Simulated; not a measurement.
# CdS (F-43m): Cd_i (4-fold void), q = +1, part 2 of 2

Aim: the structure, spin and electronic states of Cd_i (4-fold void) in CdS (F-43m) with charge +1. The model is a cell of 54 host atoms with 1 Cd put in.

Plane-wave PAW DFT, r2SCAN; relaxation and single points of a defect supercell at fixed charge in a uniform background.

So far: The structure; Relaxation, r2SCAN.

**3. Single point**

Level of this step: plane-wave PAW DFT, r2SCAN; single point of a charged defect supercell on the structure relaxed with r2SCAN; PAW set soft_1.

Defect states can disperse in a cell of this size, so the energy is taken again at a 2×2×2 shifted mesh, on the relaxed structure. This run also reports how far each state near the gap is spread, and the spin density at the nuclei.

The sampling is now a 2×2×2 shifted mesh.

The input, qp1_M1.point/input.yaml:

```yaml
crystal:
  checkpoint: "../qp1_M1.relax.run"
  host: checkpoint
total_charge: 1
basis:
  ecutwfc: 500
  xc_grid: 2
hamiltonian:
  xc: r2scan
  pseudopotentials: { kind: paw, paw: { folder: soft_1 } }
kpoints:
  mp_grid: { grid: [2, 2, 2], shift: [0.5, 0.5, 0.5] }
magnetization:
  spin_polarized: true
  initial_magnetization: 1
  spin_locking: { lock_magnetization: hard }
scf:
  occupations: { method: fermi_dirac, width: 0.01 }
  max_iter: 80
output:
  forces: true
  eigenvalues: true
  charged_corrections:
    epsilon: 6.49
    static_epsilon: 10.34
    defect_position: [0.083333, 0.75, 0.75]
  eigenstates: { localisation: true }
  populations: true
  efg: {}
  band_densities: [{ bands: [v1, v1] }, { bands: [c1, c1] }]
  write_density: true
  write_potential: true
  volumetric_format: npy
  elf: true
checkpoint:
  read: "../qp1_M1.relax.run"
  write: "../qp1_M1.point.run"
  compress: false
  write_wavefunctions: false
  write_every: 100000
```

The run is started by

```
> dft run input.yaml --threads 6 --pin off --max-ram 37683MiB --backend cuda --events-out ev --progress --plain --runs-dir out
```

Numbers of over 12 decimals in the logs are rounded to 6 here.

The log of the run:

```text
[...]
crystal.checkpoint: the structure is that of <dir>, a `relax` run, at its step 9: its result, under r2scan at a charge of 1 e; 55 atoms read, 0 with a starting moment; crystal.structure_sha256 for this input is
Cd: output.efg is read without spin–orbit coupling, which moves field gradients at and beside such atoms by some per cent and up to a factor of two; PAW files take it under magnetization.noncollinear and magnetization.spin_orbit
[...]
concurrent solve slots: 4 of 6 are kept, ahead of what memory takes: no pass of the eigensolver takes more rounds on 4
[...]
GPU FFT provider: cuFFT
GPU libraries: cuBLAS 13.8.2, cuFFT 12.4.0, cuSOLVER 12.3.4
Crystal: 55 atoms, lattice volume = 1371.338 Å³
Basis set: ecut = 500 eV, 34717 PW (Γ), exchange–correlation on 192×192×192 points (8 copies of the dense FFT grid, shifted against one another)
Bands: 434, of which v1, the nominal top of the filled ones, is band 361 counted from 1 (360 counted from 0)
Symmetry: 1 space group operations
[...]
k-points: 4 of 8 (time reversal used)
[...]
Stability of the state it starts from, as read at its close in the collinear treatment: not read, because the mixer in use, unlike msr1, does not test its closes by its own steps (another_mixer); its run was given moments
Starting moments: Σ|m| = 1 μB on 55 of 55 sites; this step starts from the density that it was given
[...]
GPU buffer pool allocated for 884736 grid points (all kernels)
[...]
SCF iter  12: F=-256016.958965 eV  HF=-256016.958965 eV  |F-HF|=9.69e-9  |Δ(HF+E_count)|=   7.22e-8  Δρ=5.82e-7 (↑5.67e-7 ↓5.82e-7)  dr2=1.71e-8  dr2_τ=1.78e-10  dr2_m=4.81e-10  M=1.000 μB ∫|m|=1.073 μB  ethr=1.23e-11  ⟨swp⟩=11.1  Hψ=26391  notcnv=0
SCF 1 converged in 12 iterations: F = -256016.958965 eV  dr2 = 1.71e-8
[...]
this state was not tested for a lower state beside it, because the mixer in use, unlike msr1, does not test its closes by its own steps (another_mixer; see scf.mixing.algorithm and scf.lower_state_search)
SCF converged after 12 iterations
Magnetization: 1.0000 μB (361.0000 up, 360.0000 down)
Absolute magnetization: 1.0889 μB (∫|ρ↑−ρ↓|, with the PAW one-centre terms)
[...]
Per-site moments (μB) at R_I (Å): [(0.00486678, 1.046939), (0.00814901, 1.039426), (0.00449951, 1.044665), [... 52 left out ...]
Free energy (F): -256016.958965 eV
[...]
Internal energy: -256016.958965 eV  (E = F + TS)
E sigma→0 (E₀):  -256016.958965 eV
Fermi energy:    8.536463 (↑ 8.967810, ↓ 7.451406) eV
[...]
--- Forces (eV/Å), atoms counted from 1 ---
  atom   1  Cd    -0.00235893    -0.01124399    -0.01143307
  atom   2  S     -0.01918135    -0.02644073    -0.02636679
  [... 2 atoms left out ...]
  atom   5  Cd    -0.03353878     0.07372230    -0.02809884
  [... 6 atoms left out ...]
  atom  12  S     -0.01887029     0.22050779    -0.00874765
  atom  13  Cd    -0.03256695    -0.02693372     0.07652831
  [... 2 atoms left out ...]
  atom  16  S     -0.02075746    -0.00924091     0.22126681
  atom  17  Cd     0.06612017     0.06348201     0.06340229
  [... 17 atoms left out ...]
  atom  35  Cd     0.08267075    -0.03010669    -0.03041534
  [... 12 atoms left out ...]
  atom  48  S     -0.03278999    -0.03068505    -0.27486839
  [... 3 atoms left out ...]
  atom  52  S     -0.03039145    -0.27070313    -0.02981766
  [... 1 atom left out ...]
  atom  54  S      0.23688917    -0.01215538    -0.01504020
  atom  55  Cd    -0.01606623    -0.00178977     0.00069490
  max |Σ_I F_I| component: 4.77e-3 eV/Å
--- PAW observables at the nuclei: V_zz in 10²¹ V/m², potentials from the cell's mean, atoms counted from 1 ---
  [... 8 lines on atoms farther from the defect left out ...]
  atom   5  Cd V_zz =   -12.139292   η = 0.0951   by run symmetry: allowed
            electrostatic potential = -7704.021072 V   contact ρ = 1092714.652517 e/Å³   contact ρ_s (e/Å³): all electrons +0.883415, valence +0.878267
  [... 12 lines on atoms farther from the defect left out ...]
  atom  12  S  V_zz =    -2.080610   η = 0.3974   by run symmetry: allowed
[...]
atom  13  Cd V_zz =   -12.189795   η = 0.0955   by run symmetry: allowed
[...]
atom  16  S  V_zz =    -2.074682   η = 0.3864   by run symmetry: allowed
[...]
atom  17  Cd V_zz =   -12.009377   η = 0.0212   by run symmetry: allowed
[...]
atom  35  Cd V_zz =   -12.016381   η = 0.1053   by run symmetry: allowed
[...]
atom  48  S  V_zz =    -2.256066   η = 0.1896   by run symmetry: allowed
[...]
atom  52  S  V_zz =    -2.245991   η = 0.1763   by run symmetry: allowed
[...]
atom  54  S  V_zz =    -2.113949   η = 0.4398   by run symmetry: allowed
[...]
atom  55  Cd V_zz =    +0.119141   η = 0.2882   by run symmetry: allowed
[...]
--- Charged-cell corrections in eV (Makov–Payne, q = +1.000 e, ε = 6.490 of the electrons, 10.340 with the ions) ---
[...]
E_corr1          = +0.288404  (monopole, q²α_M/2εL)
  F Makov-Payne    = n/a  (the rows are of the electrons' constant alone; dft place-levels tells what screens the charge)
[...]
--- Band table (eV; the first three rows and the last of 8) ---
[...]
[... further k-points left out ...]
--- Löwdin populations: 55 sites ---
  site symbol       q [e]    m [muB]
     0     Cd     18.7120     0.0122
     1      S      7.0986     0.0091
  [... 2 atoms left out ...]
     4     Cd     18.7375     0.0098
  [... 6 atoms left out ...]
    11      S      7.1090     0.0467
    12     Cd     18.7375     0.0097
  [... 2 atoms left out ...]
    15      S      7.1088     0.0467
    16     Cd     18.7389     0.0112
  [... 17 atoms left out ...]
    34     Cd     18.7379     0.0102
  [... 12 atoms left out ...]
    47      S      7.1077     0.0473
  [... 3 atoms left out ...]
    51      S      7.1076     0.0472
  [... 1 atom left out ...]
    53      S      7.1094     0.0469
    54     Cd     19.0074     0.3007
  spilling = 0.007110 (of n_electrons = 721.000000)
--- Band densities, each state counted as filled ---
  window                                       electrons  max residual (eV)  cut levels
  bands: [v1, v1]                    1.000000 + 1.000000             4.8e-4           0
  bands: [c1, c1]                    1.000000 + 1.000000             4.7e-4           0
```

Run time: 31 s. Hardware: 1 × NVIDIA H100 80GB HBM3 with 6 threads of AMD EPYC 7R13 (Zen 3), shared host; peak memory 4 GiB.

Under r2SCAN at a 2×2×2 shifted mesh the largest force component on this structure is 0.27 eV/Å, so it isn't at rest in these settings.

States next to the filling edge at the first k-point, on the run's own zero (eigenstates.tsv). The participation number counts the atoms that a state is spread over, of 55; bands count from 0.

| spin | band | energy (eV) | occupation | participation | largest share on | share |
| --- | --- | --- | --- | --- | --- | --- |
| down | 354 | 6.063 | 1.00 | 32.1 | S8 | 0.05 |
| down | 355 | 6.081 | 1.00 | 30.8 | S20 | 0.08 |
| down | 356 | 6.211 | 1.00 | 36.8 | S26 | 0.05 |
| down | 357 | 6.211 | 1.00 | 36.9 | S38 | 0.05 |
| down | 358 | 6.542 | 1.00 | 34.7 | S20 | 0.05 |
| down | 359 | 6.542 | 1.00 | 34.7 | S20 | 0.05 |
| down | 360 | 8.354 | 0.00 | 39.2 | Cd55 | 0.09 |
| down | 361 | 9.380 | 0.00 | 16.6 | Cd55 | 0.21 |
| down | 362 | 9.750 | 0.00 | 36.4 | Cd55 | 0.06 |
| down | 363 | 9.976 | 0.00 | 43.0 | Cd17 | 0.06 |
| down | 364 | 10.054 | 0.00 | 32.4 | Cd35 | 0.08 |
| up | 355 | 6.068 | 1.00 | 29.5 | S20 | 0.09 |
| up | 356 | 6.196 | 1.00 | 36.3 | S26 | 0.05 |
| up | 357 | 6.196 | 1.00 | 36.3 | S38 | 0.05 |
| up | 358 | 6.528 | 1.00 | 34.1 | S20 | 0.05 |
| up | 359 | 6.529 | 1.00 | 34.1 | S20 | 0.05 |
| up | 360 | 8.221 | 1.00 | 27.9 | Cd55 | 0.13 |
| up | 361 | 9.206 | 0.00 | 19.1 | Cd55 | 0.19 |
| up | 362 | 9.692 | 0.00 | 37.5 | Cd55 | 0.06 |
| up | 363 | 9.941 | 0.00 | 40.7 | Cd17 | 0.07 |
| up | 364 | 9.992 | 0.00 | 30.6 | Cd35 | 0.09 |
| up | 365 | 9.994 | 0.00 | 30.8 | Cd5 | 0.07 |

Valence electrons by atom (Löwdin), nearest atoms first, with the excess over far atoms of the same element, which can also hold differences between inequivalent host sites (the log counts sites from 0):

| atom | distance from the centre (Å) | electrons | excess |
| --- | --- | --- | --- |
| Cd55 | 0.02 | 19.007 | 0.307 |
| Cd17 | 2.83 | 18.739 | 0.038 |
| Cd35 | 2.84 | 18.738 | 0.037 |
| Cd13 | 2.85 | 18.738 | 0.037 |
| Cd5 | 2.85 | 18.737 | 0.037 |
| S54 | 2.88 | 7.109 | 0.014 |
| S12 | 2.88 | 7.109 | 0.014 |
| S16 | 2.89 | 7.109 | 0.013 |

The largest moments in the atoms' spheres: Cd55 0.16, S10 0.04, S52 0.04, S48 0.04, S16 0.04, S12 0.04 μB.

Isotropic hyperfine couplings from the contact spin densities (Fermi contact term with core polarisation, no dipolar part), the largest:

| atom | isotope | distance from the centre (Å) | contact spin density (e/Å³) | A (MHz) |
| --- | --- | --- | --- | --- |
| Cd55 | 111Cd | 0.02 | 40.7 | -5747.1 |
| Cd1 | 111Cd | 4.86 | 1.25 | -176.9 |
| Cd23 | 111Cd | 4.87 | 1.24 | -175.5 |
| Cd31 | 111Cd | 4.86 | 1.24 | -175.4 |
| Cd7 | 111Cd | 4.89 | 1.14 | -160.6 |
| Cd3 | 111Cd | 4.89 | 1.14 | -160.3 |
| Cd33 | 111Cd | 4.89 | 1.14 | -160.2 |
| Cd29 | 111Cd | 4.89 | 1.13 | -160.0 |
| Cd49 | 111Cd | 4.88 | 1.13 | -160.0 |
| Cd41 | 111Cd | 4.89 | 1.13 | -159.6 |

Spin density in the ac plane at fractional y = 0.750, through the centre, with atoms of Cd within 0.45 Å of it.

Ten even steps from '0' (-0.47 × 1e-2 e/Å³) to '9' (2.84 × 1e-2 e/Å³), each cell a mean:
```
11111111111111111111111111111111111
21111111111111111111111111111111112
54321111111111111111111111111111124
88864211111111111111111111111111236
72147521111111111111111111111111247
80791763111111111111111111111111136
87350596311111111111111111111111124
47865896311111111111111111111111112
12456664311111111111111111111111111
11122222211111111111111111111111111
11111111111111111111111111111111111
11111111111111111111111111111111111
11111111111111111111111111111111111
11111111111111111111111111111111111
11111111111111111111111111111111111
11111111111111111111111111111111111
11111111111111111111111111111111111
11111111111111111111111111111111111
11111111111111111111111111111111111
11111111111111111111111111111111111
11111111111111111111111111111111111
11111111111111111111111111111111111
11111111111111111111111111111111111
11111111111111111111111111111111111
```
Columns run along a (12.5 Å), rows up along c (12.5 Å). Atoms in or near the plane, at fractional coordinates: Cd at (0.08, 0.75).

Valence density in the ac plane at fractional y = 0.750, through the centre, with atoms of Cd within 0.45 Å of it. It is the smooth field of the valence electrons, not physical close to the nuclei.

Ten steps, logarithmic in the rise over the least value, from '0' (0 e/Å³) to '9' (19 e/Å³), each cell a mean:
```
21000000124431000000234421000000122
11000000012321000000113321000000011
11100000000111000000001111000000001
23210000000000000000000000000000001
47763100000000000000000000000000001
48998410000000000000000000000000001
25898621110000000001111000000000111
11355421112110000001233210000001221
21111111112321000000234421000001233
21000000011222100000013321000000122
11000000000111100000001111000000011
00000000000000000000000000000000000
00000000000000000000000000000000000
00000000000000000000000000000000000
00000000111000000001111000000001111
21000000123210000001233210000001233
42100000124431000001244421000001245
32100000012331000000123321000000123
11100000000111000000001111000000001
00000000000000000000000000000000000
00000000000000000000000000000000000
00000000000000000000000000000000000
00000000111000000000111000000001111
10000000123210000001233210000001232
```
Columns run along a (12.5 Å), rows up along c (12.5 Å). Atoms in or near the plane, at fractional coordinates: Cd at (0.08, 0.75).

ELF in the ac plane at fractional y = 0.750, through the centre, with atoms of Cd within 0.45 Å of it. It is the smooth field of the valence electrons, not physical close to the nuclei.

Ten even steps from '0' (0.01) to '9' (0.83), each cell a mean:
```
11000001122221100001123221000001112
11100110112221100100112221100100111
11110121101111101111011111101211011
22211112110001000112100010000121111
34542111100000000011100000000011112
35996311000000000001110000000000011
23687421111100000011111100000011111
11234321111111000011222211000011111
11111111111221100001223321000011222
11111111111122110000112221100011122
11100111100111111111011111101111111
10000112100001100111100000000111100
00000001100000000001100000000011000
00000000000000000000000000000000000
10000001111100000011111100000011111
21000001122211000011222210000011222
32100001123321100001223221000001223
22110000112221100111122221100100122
11110111101111101111111111101111011
01100112100000000122100011000111000
00000001100000000011100000000011000
00000000000000000000000000000011110
10000001111100000011111100000011111
11000001122211000011222210000011222
```
Columns run along a (12.5 Å), rows up along c (12.5 Å). Atoms in or near the plane, at fractional coordinates: Cd at (0.08, 0.75).

From the caveats of place-levels on the r2SCAN run of this state at a 2×2×2 shifted mesh, each cut to its opening words:

- charge +1 (1 μB): it parts from the run at its places by a charge that spreads by about 2.3 Å along one vector (1.8 Å or more is wide), by the spins about the atoms, where the [...]
- charge +1 (1 μB): its alignment with the host at atomic sites is doubtful: the mean over the far sites moves by -0.0789 eV from their farther parts to their nearer, more than [...]
- charge +1 (1 μB): its moments are held at its close (magnetization.spin_locking), by a field of 0.182 eV a Bohr magneton, and its energy and levels are of the state that this [...]
- charge +1 (1 μB): flagged: stability check not made

**4. Results**

| Property | Result |
| --- | --- |
| charge | +1 |
| total moment | 1.00 μB, locked in the input |
| energy gained in the first finished relaxation of this state as set up | 1.81 eV, from the start as set up |
| largest displacement from the places given at the start | 0.31 Å |
| neighbours of Cd55 | Cd 2.84, Cd 2.84, Cd 2.84, Cd 2.85, S 2.86, S 2.88, S 2.88, S 2.90, S 2.90, S 2.91 Å |
| states at the filling edge | highest filled above lowest empty |
| largest moment in an atom's sphere | 0.16 μB on Cd55 |

In words: At charge +1 the cell relaxes by 1.81 eV from its start (a figure that depends in part on that start) in its first finished relaxation; after the last one (r2SCAN) atoms stand up to 0.31 Å from the places given at the start. place-levels (r2SCAN) holds charge +1 at 1 μB, and puts (+2/+1) at 1.52 eV and (+1/0) at 1.54 eV (with band filling) above the valence top, with a gap of 1.54 eV. The energy fell by 1.811 eV from the randomly displaced start; against the sites as typed, Cd13 ends farthest off, by 0.31 Å, once the mean shift is taken out. Against a neutral run at the same places, place-levels reads the difference in charge as wide (2.30 Å where it is widest against the cell, wide from 1.76 Å); the carrier so read can be that of either run. Under r2SCAN at a 2×2×2 shifted mesh, the highest filled level lies above the lowest empty one, over k-points or spin channels, under a smearing of 0.01 eV. Keep in mind: r2SCAN makes the gap too small and tends to spread out bound carriers; spin–orbit coupling, which can matter with heavy atoms, is left out; force components of up to 0.27 eV/Å remain in a run at the final settings.

[Logs are printed without paths, hosts, clocks, repeated set-up lines and the standing remarks that a program may print on its own settings, such as how far it seeks lower states.]

[Hosts, paths, dates, database ids (printed as entryN), source tags and the programs' standing remarks are cut or masked in the printed files.]

[A defect's name tells the site on which it was built; relaxed atoms can leave that site.]

[For some hosts the program warned that the k-mesh of the response run may be too coarse for force constants and the static dielectric constant; such warnings are not shown here.]
